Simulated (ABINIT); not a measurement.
# TiO2 (Anatase): Bethe-Salpeter spectra with ABINIT

Wanted: excitons and ε₂ of TiO2 (Anatase), with cost.

Calculated with ABINIT 10.8.3; PBE and many-body steps on it, plane waves.

**1. The structure**

The structure is tetragonal, space group I4_1/amd (No. 141). Conventional cell: a = 3.784 Å, b = 3.784 Å, c = 9.515 Å, α = 90.00°, β = 90.00°, γ = 90.00°. Nearest to Ti lie 6 O at 1.93 to 1.98 Å. O has 3 Ti at 1.93 to 1.98 Å nearest. Farther neighbours and most contacts between anions are not listed.

The cell and positions come from the Crystallography Open Database and are kept as given unless a step says otherwise.

**2. Empty states on the mesh, 4×4×4 mesh, 115 bands**

This step: ABINIT 10.8.3; DFT, PBE, plane waves, norm-conserving pseudopotentials.

The sums over transitions need many empty states on a uniform mesh; this step solves for them.

Input file run.abi:

```
acell 3*1.0 Angstrom
rprim 
  -1.892100000000 1.892100000000 4.757300000000
  1.892100000000 -1.892100000000 4.757300000000
  1.892100000000 1.892100000000 -4.757300000000
ntypat 2
znucl 22 8
natom 6
typat 1 1 2 2 2 2
xred 
  0.000000000000 0.000000000000 0.000000000000
  0.750000000000 0.250000000000 0.500000000000
  0.208100000000 0.208100000000 0.000000000000
  0.958100000000 0.458100000000 0.500000000000
  0.541900000000 0.041900000000 0.500000000000
  0.791900000000 0.791900000000 0.000000000000
pp_dirpath "pseudos"
pseudos "Ti.upf, O.upf"
ecut 38
ngkpt 4 4 4
nshiftk 1
shiftk 0 0 0
kptopt 1
chksymbreak 0
iscf -2
irdden 1
istwfk *1
nband 115
nbdbuf 10
tolwfr 1e-09
nstep 60
prtvol 0
indata_prefix "in"
outdata_prefix "out"
tmpdata_prefix "tmp"
```

Run with:

```sh
$ OMP_NUM_THREADS=1 mpirun -n 4 abinit run.abi > log
```

Numbers of over 12 decimals in the logs are rounded to 6 here.

What it wrote:

```text
.Version 10.8.3 of ABINIT. v10.8.2 released Aug 2026.

 Symmetries : space group I4_1/a m d (#141); Bravais tI (body-center tetrag.)
[... echo of the input left out ...]
== DATASET  1 ==================================================================
-   mpi_nproc: 4, omp_nthreads: 1 (-1 if OMP is not activated)

--- !DatasetInfo
iteration_state: {dtset: 1, }
dimensions: {natom: 6, nkpt: 13, mband: 115, nsppol: 1, nspinor: 1, nspden: 1, mpw: 5174, }
cutoff_energies: {ecut:  38.0, pawecutdg:  -1.0, }
[...]
2.07360    2.07360    2.09849    2.09849    2.13804    2.20922    2.23934    2.25230
   2.25735    2.25735    2.26650    2.26650    2.28666    2.32165    2.32499    2.35569
   2.35580    2.36396    2.38874
 prteigrs : prtvol=0 or 1, do not print more k-points.

== END DATASET(S) ==============================================================
================================================================================

 -outvars: echo values of variables after computation  --------
            nband         115
             nkpt          13
          spgroup         141
 [... the other variables as echoed above ...]

 Calculation completed.
```

It took 90 s on 4 MPI ranks of Arm Neoverse V1, shared host; peak memory 0.45 GiB.

This step gave:

```
gap                                                           : 2.189 eV
k of the valence top                                          : 0.5, 0.5, 0
k of the conduction bottom                                    : 0, 0, 0
least direct gap                                              : 2.492 eV
k points computed                                             : 13
lowest point of the top converged band, above the valence top : 56.3774 eV
```

On this mesh the gap is 2.189 eV.

The density comes from a self-consistent run that is not shown.

**3. Screening, 4×4×4 mesh, 105 bands, screening to 130.6 eV**

The RPA dielectric matrix is built and inverted for each q.

This step: RPA screening on PBE, plane waves, norm-conserving pseudopotentials.

run.abi: that of step 2 with these lines changed.

```diff
@@ -24,10 +24,11 @@
 chksymbreak 0
-iscf -2
-irdden 1
 istwfk *1
-nband 115
-nbdbuf 10
-tolwfr 1e-09
-nstep 60
-prtvol 0
+occopt 1
+irdwfk 1
+optdriver 3
+nband 105
+ecuteps 4.8
+inclvkb 2
+awtr 1
+symchi 1
 indata_prefix "in"
```

What it wrote:

```text
.Version 10.8.3 of ABINIT. v10.8.2 released Aug 2026.

 Symmetries : space group I4_1/a m d (#141); Bravais tI (body-center tetrag.)
[... echo of the input left out ...]
== DATASET  1 ==================================================================
-   mpi_nproc: 4, omp_nthreads: 1 (-1 if OMP is not activated)

--- !DatasetInfo
iteration_state: {dtset: 1, }
dimensions: {natom: 6, nkpt: 13, mband: 105, nsppol: 1, nspinor: 1, nspden: 1, mpw: 5174, }
cutoff_energies: {ecut:  38.0, pawecutdg:  -1.0, }
[...]
--------------------------------------------------------------------------------
[... chi0 elements left out ...]
 For q-point:  0.000010 0.000020 0.000030
  dielectric constant =   6.6840
  dielectric constant without local fields =   7.0363

  Average fulfillment of the sum rule on Im[epsilon] for q-point    1 :     52.30  [%]
[... wings left out ...]
  q-point number  2        q = ( 0.250000, 0.000000, 0.000000) [r.l.u.]
--------------------------------------------------------------------------------
[... chi0 elements left out ...]
  Average fulfillment of the sum rule on Im[epsilon] for q-point    2 :     63.35  [%]

 [... 11 further q-points ...]
```

The job ended after 23 min (4 MPI ranks; peak memory 14 GiB).

Numbers from this step:

| Item | Value |
| --- | --- |
| ε∞ with local fields, on this mesh, along the program's q direction | 6.684 |
| the same without local fields | 7.036 |
| plasma frequency | 31.17 eV |
| plane waves in the screening matrix | 213 |

Local fields lower ε∞ by 5 %.

**4. Self-energy, 4×4×4 mesh, 105 bands, screening to 130.6 eV**

The self-energy is evaluated for the states that the input lists, and the levels follow from it, in one-shot runs by the linearised quasiparticle equation.

This step: G0W0 on PBE, plane waves, norm-conserving pseudopotentials.

run.abi: that of step 3 with these lines changed.

```diff
@@ -27,8 +27,19 @@
 irdwfk 1
-optdriver 3
+optdriver 4
 nband 105
+gwcalctyp 0
+ecutsigx 38
+symsigma 1
+nkptgw 3
+kptgw 
+  0.5000000000 0.5000000000 0.0000000000
+  0.0000000000 0.0000000000 0.0000000000
+  -0.2500000000 -0.2500000000 0.2500000000
+bdgw 
+  23 26
+  23 26
+  23 26
 ecuteps 4.8
-inclvkb 2
-awtr 1
-symchi 1
+irdscr 1
+ppmodel 1
 indata_prefix "in"
```

What it wrote:

```text
.Version 10.8.3 of ABINIT. v10.8.2 released Aug 2026.

 Symmetries : space group I4_1/a m d (#141); Bravais tI (body-center tetrag.)
[... echo of the input left out ...]
== DATASET  1 ==================================================================
-   mpi_nproc: 4, omp_nthreads: 1 (-1 if OMP is not activated)

--- !DatasetInfo
iteration_state: {dtset: 1, }
dimensions: {natom: 6, nkpt: 13, mband: 105, nsppol: 1, nspinor: 1, nspden: 1, mpw: 5174, }
cutoff_energies: {ecut:  38.0, pawecutdg:  -1.0, }
[...]
Band     E0 <VxcDFT>   SigX SigC(E0)      Z dSigC/dE  Sig(E)    E-E0       E
[...]
25   6.385 -19.488 -11.831  -5.407   0.785  -0.274 -17.722   1.766   8.151
       26   6.912 -20.310 -12.031  -5.830   0.778  -0.286 -18.406   1.904   8.816

== END DATASET(S) ==============================================================
================================================================================

 -outvars: echo values of variables after computation  --------
           etotal      0.0000000000E+00
            nband         105
             nkpt          13
          spgroup         141
 [... the other variables as echoed above ...]

 Calculation completed.
```

The job ended after 47 s (4 MPI ranks; peak memory 9 GiB; 3.1 min of CPU time).

Numbers from this step:

```
G0W0 gap on the points computed              : 3.712 eV
starting gap on the mesh                     : 2.189 eV
k of the valence top                         : 0.5, 0.5, 0
k of the conduction bottom                   : 0, 0, 0
least direct G0W0 gap on the computed points : 4.052 eV
```

The gap on the mesh goes from 2.19 eV to 3.71 eV, a correction of +1.52 eV.

The gap opens by 1.523 eV; the next steps shift the empty bands rigidly by 1.560 eV, the correction at the start's least direct gap.

**5. Model screening**

Light makes an electron and a hole together. The Bethe-Salpeter equation adds their screened attraction and their exchange, in a window of bands around the gap.

This step: Bethe-Salpeter equation on PBE with a scissors shift, plane waves, norm-conserving pseudopotentials.

run.abi: that of step 4 with these lines changed.

```diff
@@ -27,19 +27,18 @@
 irdwfk 1
-optdriver 4
-nband 105
-gwcalctyp 0
-ecutsigx 38
-symsigma 1
-nkptgw 3
-kptgw 
-  0.5000000000 0.5000000000 0.0000000000
-  0.0000000000 0.0000000000 0.0000000000
-  -0.2500000000 -0.2500000000 0.2500000000
-bdgw 
-  23 26
-  23 26
-  23 26
-ecuteps 4.8
-irdscr 1
-ppmodel 1
+optdriver 99
+bs_calctype 1
+mbpt_sciss 1.560 eV
+bs_loband 23
+nband 25
+bs_exchange_term 1
+bs_coulomb_term 21
+bs_coupling 0
+bs_algorithm 1
+bs_freq_mesh 0 7 0.05 eV
+zcut 0.1 eV
+ecuteps 3
+ecutwfn 19
+inclvkb 2
+mdf_epsinf 6.68
+irdden 1
 indata_prefix "in"
```

What it wrote:

```text
.Version 10.8.3 of ABINIT. v10.8.2 released Aug 2026.

 Symmetries : space group I4_1/a m d (#141); Bravais tI (body-center tetrag.)
[... echo of the input left out ...]
== DATASET  1 ==================================================================
-   mpi_nproc: 4, omp_nthreads: 1 (-1 if OMP is not activated)

--- !DatasetInfo
iteration_state: {dtset: 1, }
dimensions: {natom: 6, nkpt: 13, mband: 25, nsppol: 1, nspinor: 1, nspden: 1, mpw: 1829, }
cutoff_energies: {ecut:  19.0, pawecutdg:  -1.0, }
electrons: {nelect:   4.80000000E+01, charge:   0.00000000E+00, occopt:   1.00000000E+00, tsmear:   1.00000000E-02, }

 Exciton: Calculation of dielectric properties by solving the Bethe-Salpeter equation
 in frequency domain and reciprocal space on a transitions basis set.
 Based on a program developed by L. Reining, V. Olevano, F. Sottile,
 S. Albrecht, and G. Onida. Incorporated in ABINIT by M. Giantomassi.

.Using double precision arithmetic ; gwpc =  8

[... cell and pseudopotentials left out ...]
--------------------------------------------------------------------------------

 ==== K-mesh for the wavefunctions ====
 Number of points in the irreducible wedge :    13
[... list of points left out ...]
 Together with 16 symmetry operations and time-reversal symmetry
 yields    64 points in the full Brillouin Zone.

 ==== Q-mesh for the screening function ====
 Number of points in the irreducible wedge :    13
[... list of points left out ...]
 Together with 16 symmetry operations and time-reversal symmetry
 yields    64 points in the full Brillouin Zone.

 vcoul_init : cutoff-mode = AUXILIARY_FUNCTION
 q-points for optical limit:   1
     1)      0.000010    0.000020    0.000030
 setmesh: FFT mesh size selected  =    72x   72x   72
          total number of points  =       373248

 ==== Fundamental parameters for the solution of the Bethe-Salpeter equation: ====
 Algorithm: Direct diagonalization.
 Dimension of the v, W matrices,  npweps  = 111
 Cutoff for the wavefunctions,    npwwfn  = 1805
 Number of k-points in the IBZ,   nkibz   = 13
 Highest empty band included,     nband   = 25
 === Spin UP ===
 Number of resonant transitions          128
 Lowest occupied state                   23
 Highest occupied state                  24
 Lowest unoccupied state                 25
 Highest unoccupied state                25
 Minimum frequency [eV]           Emin    =   0.00
 Maximum frequency [eV]           Emax    =   7.00
 Frequency step [eV]              dE      =   0.05
 Lorentzian broadening [eV]       eta     =   0.10
 RPA L0 with KS energies and KS wavefunctions
 Scissors operator energy [eV] =          1.56
 Local fields effects (v term) included
 Excitonic effects (W term) included
 Full W_GG' included
 W is approximated with the model dielectric function
 Resonant-only calculation (Hermitian case)

 Calculating epsilon_Macro(q-->0,w), along the following directions:
 q = (  1.057558  0.000000  0.000000) [r.l.u.]
 q = (  0.000000  1.057558  0.000000) [r.l.u.]
 q = (  0.000000  0.000000  0.804782) [r.l.u.]
 q = ( -0.569067  0.569067  0.569067) [r.l.u.]
 q = (  0.569067 -0.569067  0.569067) [r.l.u.]
 q = (  1.430802  1.430802 -1.430802) [r.l.u.]
 Number of electrons calculated from density =   47.9593; Expected =   48.0000
 average of density, n =  0.104320
 r_s =    1.3178
 omega_plasma =   31.1558 [eV]

. Writing resonant excitonic Hamiltonian on file out_BSR; file size=   0.00 [Gb].
 Direct diagonalization of the resonant excitonic Hamiltonian, Matrix size= 128
. Using LAPACK sequential version.
 Excitonic eigenvalues in eV up to n=   32
   3.66360   3.67748   3.69605   3.71160   3.85832   3.86159   3.87349   3.87589
   4.43355   4.44417   4.44963   4.45166   4.48140   4.48276   4.48406   4.48529
   4.51544   4.51725   4.51872   4.53225   4.63539   4.64241   4.64339   4.64520
   4.66915   4.67137   4.67367   4.67605   4.67785   4.68459   4.68611   4.68704

 First excitonic eigenvalue=    3.66 [eV]
 Last  excitonic eigenvalue=    5.53 [eV]

 GW  direct gap       4.05  0.00 [eV]
 EXC direct gap       3.66  0.00 [eV]
 EXC binding energy   0.39  0.00 [eV]

 Excitonic eigenvalues up to the GW energy gap [eV]
  1 (  3.66  0.00)
  2 (  3.68  0.00)
  3 (  3.70  0.00)
  4 (  3.71  0.00)
  5 (  3.86  0.00)
  6 (  3.86  0.00)
  7 (  3.87  0.00)
  8 (  3.88  0.00)

 Macroscopic dielectric function:
 omega [eV] <KS_RPA_nlf>  <GW_RPA_nlf>  <BSE>
   0.0000   1.8208   0.0000   1.5414   0.0000   1.5934   0.0000
   0.0500   1.8210   0.0009   1.5415   0.0003   1.5935   0.0003
   0.1000   1.8217   0.0019   1.5417   0.0005   1.5937   0.0007
   0.1500   1.8229   0.0028   1.5420   0.0008   1.5942   0.0010
   0.2000   1.8246   0.0038   1.5425   0.0010   1.5948   0.0014
   0.2500   1.8267   0.0048   1.5430   0.0013   1.5955   0.0017
   0.3000   1.8293   0.0058   1.5438   0.0016   1.5965   0.0021
   0.3500   1.8325   0.0068   1.5446   0.0018   1.5976   0.0024
   0.4000   1.8361   0.0079   1.5456   0.0021   1.5989   0.0028
   0.4500   1.8403   0.0090   1.5467   0.0024   1.6004   0.0032

 Writing KS-RPA macroscopic dielectric function without local fields to file: out_RPA_NLF_MDF
 Writing GW-RPA macroscopic dielectric function without local fields to file: out_GW_NLF_MDF
 Writing EXC Macroscopic dielectric function to file: out_EXC_MDF

== END DATASET(S) ==============================================================
================================================================================

 -outvars: echo values of variables after computation  --------
           etotal      0.0000000000E+00
            nband          25
             nkpt          13
          spgroup         141
 [... the other variables as echoed above ...]

 Calculation completed.
```

Elapsed: 21 s, on 4 MPI ranks; peak memory 1.8 GiB; 84 s of CPU time.

Numbers from this step:

```yaml
direct_gap_of_the_transition_levels: 4.052 eV
transitions_in_the_window: 128
first_strong_exciton_over_a_fiftieth_of_the_strongest_listed: 3.664 eV
lowest_state: 3.664 eV
binding_of_the_lowest_state_below_the_direct_gap: 0.3884 eV
coulomb_term_of_one_mesh_cell: 0.3745 eV
```

The binding is 1.0 times the screened Coulomb term of one mesh cell (0.37 eV), so it is not shown settled.

The lowest state lies at 3.664 eV, 0.388 eV under the direct gap.

Lines within 3 meV are set at the lowest of them, and the highest group, which the list may cut short, is left out. Exciton lines, with heights relative to the strongest:

| position (eV) | lines merged | oscillator strength, relative |
| --- | --- | --- |
| 3.664 | 1 | 100 |
| 3.678 | 1 | 78 |
| 3.696 | 1 | 4.8 |
| 3.712 | 1 | 0.5 |
| 3.858 | 1 | 4.0 |
| 3.862 | 1 | 10 |
| 3.873 | 2 | 15 |
| 4.434 | 1 | 38 |
| 4.444 | 1 | 21 |
| 4.450 | 2 | 7.9 |

The ε₂ has structure finer than the step of the table below, so its rows give means over 0.25 eV, whole bins alone (the curve runs from 0 to 6.95 eV). Peaks (eV: height): BSE 3.650: 3.77, 4.700: 3.98; no electron-hole interaction 4.150: 3.17, 5.050: 4.47; Kohn-Sham, no shift 2.600: 3.17, 3.450: 4.39.

Mean over the three Cartesian directions of q; broadening 0.1 eV; transition window only. Limits: finite bands, cutoff and mesh; exciton not shown settled in the k mesh. Table of ε₂ by photon energy; means over each step:

| photon energy (eV) | BSE | no electron-hole interaction | Kohn-Sham, no shift |
| --- | --- | --- | --- |
| 0.25 | 0.00173 | 0.00127 | 0.00464 |
| 0.50 | 0.00349 | 0.00260 | 0.00971 |
| 0.75 | 0.00542 | 0.00403 | 0.0158 |
| 1.00 | 0.00764 | 0.00565 | 0.0238 |
| 1.25 | 0.0103 | 0.00748 | 0.0355 |
| 1.50 | 0.0136 | 0.00966 | 0.0543 |
| 1.75 | 0.0179 | 0.0124 | 0.0903 |
| 2.00 | 0.0237 | 0.0158 | 0.180 |
| 2.25 | 0.0323 | 0.0205 | 0.602 |
| 2.50 | 0.0458 | 0.0270 | 2.60 |
| 2.75 | 0.0698 | 0.0368 | 1.54 |
| 3.00 | 0.121 | 0.0528 | 0.750 |
| 3.25 | 0.278 | 0.0826 | 2.35 |
| 3.50 | 1.38 | 0.152 | 3.69 |
| 3.75 | 2.65 | 0.416 | 2.17 |
| 4.00 | 0.856 | 2.11 | 0.636 |
| 4.25 | 0.991 | 2.09 | 0.555 |
| 4.50 | 2.83 | 0.707 | 0.257 |
| 4.75 | 3.30 | 1.85 | 0.0920 |
| 5.00 | 1.83 | 3.71 | 0.0548 |
| 5.25 | 0.503 | 2.53 | 0.0378 |
| 5.50 | 0.509 | 0.886 | 0.0280 |
| 5.75 | 0.198 | 0.513 | 0.0216 |
| 6.00 | 0.0807 | 0.368 | 0.0172 |
| 6.25 | 0.0501 | 0.110 | 0.0140 |
| 6.50 | 0.0354 | 0.0618 | 0.0116 |
| 6.75 | 0.0266 | 0.0419 | 0.00980 |

**6. Empty states on the mesh, 6×6×6 mesh, 36 bands**

This step: DFT, PBE, plane waves, norm-conserving pseudopotentials.

run.abi: that of step 5 with these lines changed.

```diff
@@ -19,3 +19,3 @@
 ecut 38
-ngkpt 4 4 4
+ngkpt 6 6 6
 nshiftk 1
@@ -24,21 +24,10 @@
 chksymbreak 0
+iscf -2
+irdden 1
 istwfk *1
-occopt 1
-irdwfk 1
-optdriver 99
-bs_calctype 1
-mbpt_sciss 1.560 eV
-bs_loband 23
-nband 25
-bs_exchange_term 1
-bs_coulomb_term 21
-bs_coupling 0
-bs_algorithm 1
-bs_freq_mesh 0 7 0.05 eV
-zcut 0.1 eV
-ecuteps 3
-ecutwfn 19
-inclvkb 2
-mdf_epsinf 6.68
-irdden 1
+nband 36
+nbdbuf 4
+tolwfr 1e-09
+nstep 60
+prtvol 0
 indata_prefix "in"
```

What it wrote:

```text
.Version 10.8.3 of ABINIT. v10.8.2 released Aug 2026.

 Symmetries : space group I4_1/a m d (#141); Bravais tI (body-center tetrag.)
[... echo of the input left out ...]
== DATASET  1 ==================================================================
-   mpi_nproc: 4, omp_nthreads: 1 (-1 if OMP is not activated)

--- !DatasetInfo
iteration_state: {dtset: 1, }
dimensions: {natom: 6, nkpt: 30, mband: 36, nsppol: 1, nspinor: 1, nspden: 1, mpw: 5158, }
cutoff_energies: {ecut:  38.0, pawecutdg:  -1.0, }
[...]
0.07584    0.07584    0.07756    0.12347    0.12360    0.12360    0.13465    0.13465
   0.23084    0.25826    0.29978    0.29978    0.30087    0.30087    0.33922    0.34945
   0.35017    0.38636    0.43142    0.59890
 prteigrs : prtvol=0 or 1, do not print more k-points.

== END DATASET(S) ==============================================================
================================================================================

 -outvars: echo values of variables after computation  --------
            nband          36
             nkpt          30
          spgroup         141
 [... the other variables as echoed above ...]

 Calculation completed.
```

Wall time 52 s (4 MPI ranks); peak memory 0.38 GiB.

This step gave:

```yaml
gap: 2.189 eV
k_of_the_valence_top: 0.5, 0.5, 0
k_of_the_conduction_bottom: 0, 0, 0
least_direct_gap: 2.504 eV
k_points_computed: 30
lowest_point_of_the_top_converged_band_above_the_valence_top: 5.060 eV
```

On this mesh the gap is 2.189 eV.

(Continued in part 2 of 2.)

[Paths, hosts, dates, memory and timing lines, banners, echoed tables and standing remarks are left out of the program output.]

[Logs are printed without paths, hosts, clocks, repeated set-up lines and the standing remarks that a program may print on its own settings, such as how far it seeks lower states.]

[Runs of the session that timed out or met a known fault of the program may be left out.]

[Hosts, paths, dates, database ids (printed as entryN), source tags and the programs' standing remarks are cut or masked in the printed files.]

[G0W0 gaps are taken among the corrected bands and points alone; a level outside them can change the order at an edge.]

[Where the unnamed code stands beside ABINIT at settings called matched, ABINIT's density can come from a denser mesh and the files from another edition; pairs whose starting gaps differed by over 0.03 eV were left out, so agreement reads better than it is.]
